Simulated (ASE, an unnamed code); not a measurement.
# Settings and their price: CaH4SO6 (C2/c) (192 atoms)

The cell holds 192 atoms: 16 Ca, 64 H, 16 S and 96 O. Cell: a = 12.574 Å, b = 15.213 Å, c = 11.360 Å, α = 90.0°, β = 114.1°, γ = 90.0°. It derives from CaH4SO6 (C2/c), repeated 2×1×2. CaH4SO6, space group C2/c, structure from the Crystallography Open Database, 2 x 1 x 2 conventional cells; every coordinate displaced by a Gaussian of 0.01 Å; bonds to H set to neutron lengths (C-H 1.089, N-H 1.015, O-H 0.983, B-H 1.19 Å) where the listed ones are shorter.

Geometry: as built.

Reference run: Kohn-Sham DFT, PBE+D4, PAW (set soft_2), plane waves (unnamed code), cutoff 420 eV, Γ point, fixed occupations.

* r.m.s. force component: 0.6813 eV/Å
* pressure: 1.24 GPa
* gap (highest filled to lowest empty level): 5.817 eV
* SCF cycles: 8
* time: 56 s on 4 threads of Intel Xeon Platinum 8488C (Sapphire Rapids), shared host

Q: Estimate how much each variant changes the results, and its time and memory.
- accuracy high
- k-mesh 2×2×2
- functional RPBE+D4
- cutoff 350 eV
- dispersion D3(BJ)
- functional r2SCAN+D4 (500 eV)
- scf.mixing.algorithm = "anderson", scf.mixing.beta = 0.7 and scf.mixing.ndim = 8

Differences are against the plane-wave reference (Kohn-Sham DFT, PBE+D4, PAW (set soft_2), plane waves), whose r.m.s. force component is 0.681 eV/Å. Energies are set beside the reference only for runs with its functional, potentials and electron count. The program adds a Pulay correction for the finite basis to its stress, so pressure follows the cutoff otherwise than in a code without one. Times are for 4 threads of Intel Xeon Platinum 8488C (Sapphire Rapids), shared host. The reference's time includes grids, which some other runs skip.

| run | Δ force, r.m.s. (meV/Å) | share of r.m.s. force (%) | Δ energy (meV/atom) | Δ pressure (GPa) | Δ gap (eV) | cycles | time | host memory (GiB) |
| --- | --- | --- | --- | --- | --- | --- | --- | --- |
| reference | - | - | - | - | - | 8 | 56 s | 3.5 |
| accuracy high | 0.014 | 0.0021 | 0 | 0 | 0 | 10 | 47 s | 3.6 |
| k-mesh 2×2×2 | 0.771 | 0.113 | -0.173 | 0.0033 | -1.0e-4 | 8 | 9.1 min | 7.3 |
| functional RPBE+D4 | 70.8 | 10.4 | - | 0.779 | 0.255 | 9 | 51 s | 3.5 |
| cutoff 350 eV | 10.5 | 1.54 | 47.2 | 0.0016 | -0.0151 | 8 | 41 s | 2.8 |
| dispersion D3(BJ) | 6.15 | 0.903 | - | 0.0722 | 0 | 8 | 43 s | 3.5 |
| functional r2SCAN+D4 (500 eV) | 292 | 42.9 | - | -3.26 | 0.591 | 9 | 1.7 min | 6.9 |
| scf.mixing.algorithm = "anderson", scf.mixing.beta = 0.7 and scf.mixing.ndim = 8 | 0.011 | 0.0016 | 0 | 1.0e-4 | 0 | 8 | 54 s | 3.5 |

Among the changes of functional, dispersion, potentials or spin set against this reference, functional r2SCAN+D4 (500 eV) moves the forces most, by 292 meV/Å r.m.s. (43 %). Among numerical settings the force difference runs from 0.011 meV/Å (scf.mixing.algorithm = "anderson", scf.mixing.beta = 0.7 and scf.mixing.ndim = 8) to 10 meV/Å (cutoff 350 eV). 

[Hosts, paths, dates, database ids (printed as entryN), source tags and the programs' standing remarks are cut or masked in the printed files.]
